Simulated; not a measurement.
**Squeezing and shearing glassy Ba4.1Hf30.6O65.3 (121 atoms)**

Aim: relax glassy Ba4.1Hf30.6O65.3 (121 atoms), then change its volume and shape to read moduli from the stress.

Method: Kohn-Sham DFT, revPBE, PAW (set soft_2), plane waves.

## 1. The structure

The cell holds 121 atoms: 5 Ba, 37 Hf and 79 O. Its edges and angles: a = 11.844 Å, b = 11.844 Å, c = 11.844 Å, α = 90.0°, β = 90.0°, γ = 90.0°. 121 atoms (5 Ba, 37 Zr, 79 O) placed at random at 5.15 g/cm³, melted at 4500 K for 20 ps at fixed volume with the Morse and Coulomb pair potential with partial charges (Pedone, Malavasi, Menziani, Cormack and Segre, J. Phys. Chem. B 110, 11780 (2006)). Quenched from 4500 K to 300 K at 20 K/ps and fixed volume, held 20 ps at zero pressure. Then Zr was replaced by Hf (the potential has no terms for the new elements, so the cell is a start for a DFT relaxation).

Limits known from the start: The quench rate of 20 K/ps is many orders above laboratory rates, so the cell is likely richer in defects and strain than a real sample. The network of bonds at the start is that of the classical potential that made the cell, and needn't be the one that DFT or experiment would give. Sampling is at Γ alone. Spin–orbit coupling is left out, which matters for the levels of the heavy elements.

## 2. Single point at the start

The forces at the start show how far the geometry lies from a minimum of this functional.

The input, input.yaml:

```yaml
crystal:
  lattice:
    - [11.84387, 0.0, 0.0]
    - [0.0, 11.84387, 0.0]
    - [0.0, 0.0, 11.84387]
  atoms:
    - { symbol: Ba, position: [0.85, 0.82379, 0.66328] }
    - { symbol: Ba, position: [0.1396, 0.11506, 0.2547] }
    - { symbol: Ba, position: [0.17667, 0.49328, 0.90998] }
    - { symbol: Ba, position: [0.98661, 0.83064, 0.0707] }
    - { symbol: Ba, position: [0.29773, 0.07016, 0.62916] }
    - { symbol: Hf, position: [0.5816, 0.62602, 0.71347] }
    - { symbol: Hf, position: [0.58987, 0.88433, 0.49111] }
    - { symbol: Hf, position: [0.58168, 0.29778, 0.18738] }
    - { symbol: Hf, position: [0.13544, 0.83088, 0.7867] }
    - { symbol: Hf, position: [0.78082, 0.32914, 0.92716] }
    - { symbol: Hf, position: [0.3117, 0.34652, 0.14643] }
    - { symbol: Hf, position: [0.36565, 0.28867, 0.40798] }
    - { symbol: Hf, position: [0.51295, 0.48762, 0.00178] }
    - { symbol: Hf, position: [0.47963, 0.0109, 0.03522] }
    - { symbol: Hf, position: [0.66908, 0.78989, 0.92892] }
    - { symbol: Hf, position: [0.31833, 0.45957, 0.59974] }
    - { symbol: Hf, position: [0.06321, 0.57212, 0.18284] }
    - { symbol: Hf, position: [0.09283, 0.3846, 0.39725] }
    - { symbol: Hf, position: [0.76646, 0.09789, 0.13195] }
    - { symbol: Hf, position: [0.89167, 0.57307, 0.86896] }
    - { symbol: Hf, position: [0.32531, 0.74215, 0.57983] }
    - { symbol: Hf, position: [0.36555, 0.74959, 0.89959] }
    - { symbol: Hf, position: [0.04593, 0.28151, 0.76097] }
    - { symbol: Hf, position: [0.86596, 0.28501, 0.27936] }
    - { symbol: Hf, position: [0.54874, 0.74853, 0.20864] }
    - { symbol: Hf, position: [0.63448, 0.0772, 0.76209] }
    - { symbol: Hf, position: [0.36945, 0.26086, 0.8591] }
    - { symbol: Hf, position: [0.31707, 0.5976, 0.29773] }
    - { symbol: Hf, position: [0.86678, 0.97269, 0.35235] }
    - { symbol: Hf, position: [0.82156, 0.42554, 0.58493] }
    - { symbol: Hf, position: [0.94504, 0.13969, 0.55446] }
    - { symbol: Hf, position: [0.16656, 0.10992, 0.95096] }
    [... 83 atom lines left out ...]
    - { symbol: O, position: [0.23661, 0.50271, 0.15905] }
    - { symbol: O, position: [0.62433, 0.96555, 0.63536] }
    - { symbol: O, position: [0.21411, 0.60072, 0.59471] }
    - { symbol: O, position: [0.98803, 0.70527, 0.49589] }
    - { symbol: O, position: [0.98353, 0.88669, 0.83896] }
    - { symbol: O, position: [0.90264, 0.11174, 0.2476] }
kpoints:
  mp_grid: { grid: [1, 1, 1] }
hamiltonian:
  xc: revpbe
scf:
  occupations: { method: fixed }
output:
  forces: true
```

Started as:

```sh
$ dft run input.yaml --threads 4 --pin off --max-ram 8192MiB --backend cpu --events-out ev --progress --plain --runs-dir out
```

Numbers of over 12 decimals in the logs are rounded to 6 here.

The program printed:

```text
Engine: dft, aarch64-unknown-linux-gnu
Pseudopotentials: kind: paw
Pseudopotential: Ba, paw, valence charge 10, recommended cutoff 420 eV (normal), Ba.paw
Pseudopotential: Hf, paw, valence charge 26, recommended cutoff 420 eV (normal), Hf.paw
Pseudopotential: O, paw, valence charge 6, recommended cutoff 420 eV (normal), O.paw
[... 5 lines on functional and potentials left out ...]
Crystal: 121 atoms, lattice volume = 1661.426 Å³
Basis set: ecut = 420 eV, 32423 PW (Γ), exchange–correlation on 160×160×160 points (8 copies of the dense FFT grid, shifted against one another)
Bands: 892, of which v1, the nominal top of the filled ones, is band 743 counted from 1 (742 counted from 0)
Symmetry: 1 space group operations
Space group: P1 (ITA 1), of the structure as read, at distance tolerance 1.2e-4 Å
k-points: 1
[... 10 lines on functional and potentials left out ...]
Initial density: superposition of atomic densities (neutral atoms: chi_scale 0, normalization atom), corrected by the library's trained network
Initial wavefunctions: pseudopotential atomic-orbital guess
Functional: x = revpbe(κ = 1.245, μ = 0.219515), c = pbe(β = 0.066725)
SCF iter   1: F=—  HF=-656921.188933 eV  |F-HF|=—  |Δ(HF+E_count)|=         —  Δρ=5.36e-3  dr2=5.41e-1  ethr=1.77e-3  ⟨swp⟩=4.0  Hψ=2618  notcnv=0  defer=147
preconditioner: auto → Resta (q_TF=auto, 2.678 Å⁻¹)  ε∞=4.9  [insulator: Δε(μ)=3.387 eV  Ē_g=17.407 eV  n_scr=514 (ndim 8)  ℏωp=34.2 eV  f_vac=0.099  ε∞_Penn≈4.9]
SCF iter   2: F=—  HF=-656921.121415 eV  |F-HF|=—  |Δ(HF+E_count)|=   6.75e-2  Δρ=2.63e-3  dr2=8.50e-2  ethr=3.64e-5  ⟨swp⟩=2.0  Hψ=1732  notcnv=0  defer=147
SCF iter   3: F=—  HF=-656921.124845 eV  |F-HF|=—  |Δ(HF+E_count)|=   3.43e-3  Δρ=1.20e-3  dr2=2.94e-2  ethr=5.72e-6  ⟨swp⟩=2.0  Hψ=1494  notcnv=0  defer=147
SCF iter   4: F=—  HF=-656921.128086 eV  |F-HF|=—  |Δ(HF+E_count)|=   3.24e-3  Δρ=3.54e-4  dr2=2.66e-3  ethr=1.98e-6  ⟨swp⟩=2.0  Hψ=1493  notcnv=0  defer=147
SCF iter   5: F=—  HF=-656921.128599 eV  |F-HF|=—  |Δ(HF+E_count)|=   5.14e-4  Δρ=1.99e-4  dr2=7.92e-4  ethr=1.79e-7  ⟨swp⟩=2.0  Hψ=1494  notcnv=0  defer=146
SCF iter   6: F=—  HF=-656921.129196 eV  |F-HF|=—  |Δ(HF+E_count)|=   5.97e-4  Δρ=7.31e-5  dr2=1.32e-4  ethr=5.33e-8  ⟨swp⟩=2.0  Hψ=1346  notcnv=0  defer=143
SCF iter   7: F=—  HF=-656921.129337 eV  |F-HF|=—  |Δ(HF+E_count)|=   1.41e-4  Δρ=4.95e-5  dr2=4.06e-5  ethr=8.86e-9  ⟨swp⟩=2.0  Hψ=1492  notcnv=0  defer=143
SCF iter   8: F=—  HF=-656921.128292 eV  |F-HF|=—  |Δ(HF+E_count)|=   1.04e-3  Δρ=1.58e-5  dr2=4.96e-6  ethr=2.73e-9  ⟨swp⟩=2.0  Hψ=1631  notcnv=0  defer=143
SCF iter   9: F=—  HF=-656921.128302 eV  |F-HF|=—  |Δ(HF+E_count)|=   9.55e-6  Δρ=8.09e-6  dr2=1.16e-6  ethr=3.34e-10  ⟨swp⟩=2.0  Hψ=1492  notcnv=0  defer=143
SCF iter  10: F=—  HF=-656921.128302 eV  |F-HF|=—  |Δ(HF+E_count)|=   6.71e-7  Δρ=4.87e-6  dr2=3.74e-7  ethr=7.78e-11  ⟨swp⟩=3.0  Hψ=1493  notcnv=0  defer=143
SCF iter  11: F=-656921.128302 eV  HF=-656921.128302 eV  |F-HF|=5.66e-8  |Δ(HF+E_count)|=   9.45e-8  Δρ=1.90e-6  dr2=7.48e-8  ethr=6.73e-12  ⟨swp⟩=4.0  Hψ=3154  notcnv=0
SCF 1 converged in 11 iterations: F = -656921.128302 eV  dr2 = 7.48e-8
  greatest PAW one-centre occupation: 0.999 electrons in one spin orbital (limit 2), on the Hf atom at site 38 (counted from 0), in its partial waves of l = 0
SCF converged after 11 iterations
Free energy (F): -656921.128302 eV
Harris-Foulkes:  -656921.128302 eV  (|F-HF|=5.66e-8)
Internal energy: -656921.128302 eV  (E = F + TS)
E sigma→0 (E₀):  -656921.128302 eV
Fermi energy:    11.878543 eV
--- Per-component energies (eV) ---
  E_band       = -3584.662759
  E_kinetic    = 30208.526991
  E_local      = -278200.965190  (includes V_loc(G=0)·N_el)
  E_nonlocal   = -42020.211884
  E_hartree    = 127281.811040
  E_xc         = -17791.196648
  E_vxc        = -17950.168042  (∫ρ·V_xc dr)
  E_paw        = -295334.537018  (= ΣΔE_a)
  E_vpaw       = 49814.344175  (= ΣTr[D̂ρ^β])
  E_aug_tail   = 0.192827  (compensation charges beyond the density's cutoff)
  E_ewald      = -181058.460027
  E_core_change = -6.288394  (= ΣΔE_core)
  E_smearing   = -0.000000  (= −TS)
  E_closure    = -0.000000  (closes the sum)
  Σ components = -656921.128302   (vs F -656921.128302, Δ=0.00e0)
--- Forces (eV/Å), atoms counted from 1 ---
  atom   1  Ba    -0.80375088     0.17764454    -0.31350305
  atom   2  Ba    -0.73906992     0.75172193     0.79776152
  atom   3  Ba     0.77729112     0.56643185    -0.11499521
  atom   4  Ba    -0.58501155     0.29388523    -0.24647053
  atom   5  Ba    -1.18002550     0.07800101     1.25647502
  atom   6  Hf     0.64446197     0.94441971    -0.92471113
  atom   7  Hf     2.30176376    -1.45270843     2.16824519
  atom   8  Hf    -0.97145313     0.49252199    -1.22596377
  atom   9  Hf     0.03159828     0.47829930     0.61469208
  atom  10  Hf    -0.11285550    -1.03956754     0.48518237
  atom  11  Hf    -1.28629052    -0.78163074     0.59167446
  atom  12  Hf     0.25909491     1.92472723     0.06045553
  atom  13  Hf     0.47241198     0.83737639    -0.19966600
  atom  14  Hf     0.63714943     0.77415183    -1.79307319
[...]
atom 120  O     -0.63171481     0.10343555     0.16180321
  atom 121  O      0.76768830     1.16276950     0.13359037
  max |Σ_I F_I| component: 8.68e-5 eV/Å
```

Wall time 82 s (4 threads of Arm Neoverse V1, shared host); peak memory 3.4 GiB; 5.3 min of CPU time.

The column dr2 measures how far the density is from self-consistency, as an energy; F and HF (Harris–Foulkes) agree once it is small.

The r.m.s. force at the start is 0.65 eV/Å.

## 3. Cell and atoms relaxed

The cell is relaxed with the atoms, since the starting lattice needn't suit this functional.

The input, input.yaml:

```yaml
crystal:
  lattice:
    - [11.84387, 0.0, 0.0]
    - [0.0, 11.84387, 0.0]
    - [0.0, 0.0, 11.84387]
  atoms:
    [... the 121 atom lines of step 2 ...]
kpoints:
  mp_grid: { grid: [1, 1, 1] }
hamiltonian:
  xc: revpbe
scf:
  occupations: { method: fixed }
output:
  forces: true
relax:
  f_tol: 0.05
  max_steps: 150
  cell: {}
```

The program printed:

```text
[...]
Crystal: 121 atoms, lattice volume = 1661.426 Å³
Basis set: ecut = 420 eV, 32423 PW (Γ), exchange–correlation on 160×160×160 points (8 copies of the dense FFT grid, shifted against one another)
Bands: 892, of which v1, the nominal top of the filled ones, is band 743 counted from 1 (742 counted from 0)
Symmetry: 1 space group operations
[...]
k-points: 1
[...]
SCF iter   1: F=—  HF=-656921.188932 eV  |F-HF|=—  |Δ(HF+E_count)|=         —  Δρ=5.36e-3  dr2=5.41e-1  ethr=1.77e-3  ⟨swp⟩=4.0  Hψ=2618  notcnv=0  defer=147
[...]
SCF iter  10: F=—  HF=-656921.128302 eV  |F-HF|=—  |Δ(HF+E_count)|=   6.71e-7  Δρ=4.87e-6  dr2=3.74e-7  ethr=7.78e-11  ⟨swp⟩=3.0  Hψ=1493  notcnv=0  defer=143
SCF iter  11: F=-656921.128302 eV  HF=-656921.128302 eV  |F-HF|=5.58e-8  |Δ(HF+E_count)|=   9.46e-8  Δρ=1.90e-6  dr2=7.47e-8  ethr=6.73e-12  ⟨swp⟩=4.0  Hψ=3154  notcnv=0
SCF 1 converged in 11 iterations: F = -656921.128302 eV  dr2 = 7.47e-8
[...]
relax step   1: F+E_penalty+E_count = -656921.12830242 eV  Δ(F+E_penalty+E_count) = +0.000e0 eV  max|allowed force component| = 2.366e0 eV/Å  Δτ_max = 0.0000 Å  P = +0.001 GPa  Ω = 1661.426 Å³  (11 SCF iters, dr2 threshold 1.00e-7 eV, accepted)
[... from here on, the SCF cycles and remarks between the steps are left out ...]
relax step   2: F+E_penalty+E_count = -656925.24644741 eV  Δ(F+E_penalty+E_count) = -4.118e0 eV  max|allowed force component| = 9.824e-1 eV/Å  Δτ_max = 0.1974 Å  P = +0.006 GPa  Ω = 1656.746 Å³  energy of the carried Pulay correction = +1.705e-2 eV  (8 SCF iters, dr2 threshold 1.21e-5 eV, accepted)
relax step   3: F+E_penalty+E_count = -656926.82096689 eV  Δ(F+E_penalty+E_count) = -1.575e0 eV  max|allowed force component| = 4.067e-1 eV/Å  Δτ_max = 0.2000 Å  P = +0.078 GPa  Ω = 1659.062 Å³  energy of the carried Pulay correction = +8.607e-3 eV  (9 SCF iters, dr2 threshold 1.21e-5 eV, accepted)
relax step   4: F+E_penalty+E_count = -656927.33883611 eV  Δ(F+E_penalty+E_count) = -5.179e-1 eV  max|allowed force component| = 2.375e-1 eV/Å  Δτ_max = 0.2000 Å  P = +0.059 GPa  Ω = 1663.246 Å³  energy of the carried Pulay correction = -6.621e-3 eV  (9 SCF iters, dr2 threshold 1.03e-5 eV, accepted)
relax step   5: F+E_penalty+E_count = -656927.47833485 eV  Δ(F+E_penalty+E_count) = -1.395e-1 eV  max|allowed force component| = 1.741e-1 eV/Å  Δτ_max = 0.2000 Å  P = +0.006 GPa  Ω = 1669.497 Å³  energy of the carried Pulay correction = -2.929e-2 eV  (9 SCF iters, dr2 threshold 3.52e-6 eV, accepted)
relax step   6: F+E_penalty+E_count = -656927.47935833 eV  Δ(F+E_penalty+E_count) = -1.023e-3 eV  max|allowed force component| = 3.590e-1 eV/Å  Δτ_max = 0.2000 Å  P = +0.047 GPa  Ω = 1674.406 Å³  energy of the carried Pulay correction = -4.704e-2 eV  (9 SCF iters, dr2 threshold 1.89e-6 eV, accepted)
relax step   7: F+E_penalty+E_count = -656927.54517916 eV  Δ(F+E_penalty+E_count) = -6.582e-2 eV  max|allowed force component| = 1.888e-1 eV/Å  Δτ_max = 0.1285 Å  P = +0.020 GPa  Ω = 1675.401 Å³  energy of the carried Pulay correction = -5.063e-2 eV  (7 SCF iters, dr2 threshold 8.05e-6 eV, accepted)
relax step   8: F+E_penalty+E_count = -656927.54913414 eV  Δ(F+E_penalty+E_count) = -3.955e-3 eV  max|allowed force component| = 9.109e-2 eV/Å  Δτ_max = 0.0604 Å  P = +0.009 GPa  Ω = 1676.906 Å³  energy of the carried Pulay correction = -5.606e-2 eV  (7 SCF iters, dr2 threshold 2.23e-6 eV, accepted)
relax step   9: F+E_penalty+E_count = -656927.55469341 eV  Δ(F+E_penalty+E_count) = -5.559e-3 eV  max|allowed force component| = 4.703e-2 eV/Å  Δτ_max = 0.0341 Å  P = -0.001 GPa  Ω = 1676.695 Å³  energy of the carried Pulay correction = -5.530e-2 eV  (7 SCF iters, dr2 threshold 5.19e-7 eV, accepted)
relax step  10: F+E_penalty+E_count = -656927.67101190 eV  Δ(F+E_penalty+E_count) = -1.163e-1 eV  max|allowed force component| = 4.711e-2 eV/Å  Δτ_max = 0.0000 Å  P = +0.090 GPa  Ω = 1676.695 Å³  stress off target by 2.65e-1 GPa  SCF on the basis re-selected at this cell (its energy is not comparable with the rows above)  (8 SCF iters)
relax step  11: F+E_penalty+E_count = -656927.67043002 eV  Δ(F+E_penalty+E_count) = +5.819e-4 eV  max|allowed force component| = 3.348e-2 eV/Å  Δτ_max = 0.0267 Å  P = +0.017 GPa  Ω = 1678.649 Å³  energy of the carried Pulay correction = -6.960e-3 eV  (9 SCF iters, dr2 threshold 1.76e-7 eV, accepted)
relax step  12: F+E_penalty+E_count = -656927.67789717 eV  Δ(F+E_penalty+E_count) = -7.467e-3 eV  max|allowed force component| = 3.347e-2 eV/Å  Δτ_max = 0.0000 Å  P = +0.025 GPa  Ω = 1678.649 Å³  stress off target by 4.51e-2 GPa  SCF on the basis re-selected at this cell (its energy is not comparable with the rows above)  (6 SCF iters)
[...]
SCF converged after 6 iterations
Free energy (F): -656927.677897 eV
[...]
Internal energy: -656927.677897 eV  (E = F + TS)
E sigma→0 (E₀):  -656927.677897 eV
Fermi energy:    11.533687 eV
[...]
Σ components = -656927.677897   (vs F -656927.677897, Δ=0.00e0)
--- Forces (eV/Å), atoms counted from 1 ---
  atom   1  Ba    -0.01200069    -0.01920153     0.03347378
  atom   2  Ba     0.02709147     0.02989594    -0.01915520
  atom   3  Ba     0.02227804    -0.00424004    -0.00268843
  atom   4  Ba    -0.02044319     0.00553424    -0.01850952
[...]
atom 121  O      0.00174165    -0.00041157    -0.00701146
  max |Σ_I F_I| component: 1.64e-5 eV/Å
--- Stress (GPa, compression-positive) ---
        0.038549       0.005897       0.003429
        0.005897       0.016045       0.019675
        0.003429       0.019675       0.021440
  P = ⅓ Tr σ = 0.0253 GPa (0.253 kbar)
--- Relaxed structure (10 steps of the walk, 10 accepted, 2 SCFs on fresh bases) ---
  F+E_penalty+E_count = -656927.67789717 eV   max|allowed force component| = 3.347e-2 eV/Å   (the final SCF, on the basis selected at the relaxed cell)
  cell:  # Å, volume = 1678.6488 Å³
    - [12.067169, 0.152712, -0.032552]
    - [0.152712, 11.791603, 0.201268]
    - [-0.032552, 0.201268, 11.802744]
  atoms:
    - { symbol: Ba, position: [0.843971, 0.817809, 0.666853] }
    - { symbol: Ba, position: [0.124725, 0.123225, 0.263001] }
    - { symbol: Ba, position: [0.196230, 0.528573, 0.898229] }
    - { symbol: Ba, position: [0.982136, 0.818943, 0.074469] }
[...]
- { symbol: O, position: [0.903230, 0.120470, 0.246010] }
```

It took 14 min on 4 threads; peak memory 3.5 GiB; 56 min of CPU time.

The relaxation converged after 10 steps, with a largest force component of 0.033 eV/Å.

(Continued in part 2 of 4.)

[Logs are printed without paths, hosts, clocks, repeated set-up lines and the standing remarks that a program may print on its own settings, such as how far it seeks lower states.]

[Hosts, paths, dates, database ids (printed as entryN), source tags and the programs' standing remarks are cut or masked in the printed files.]
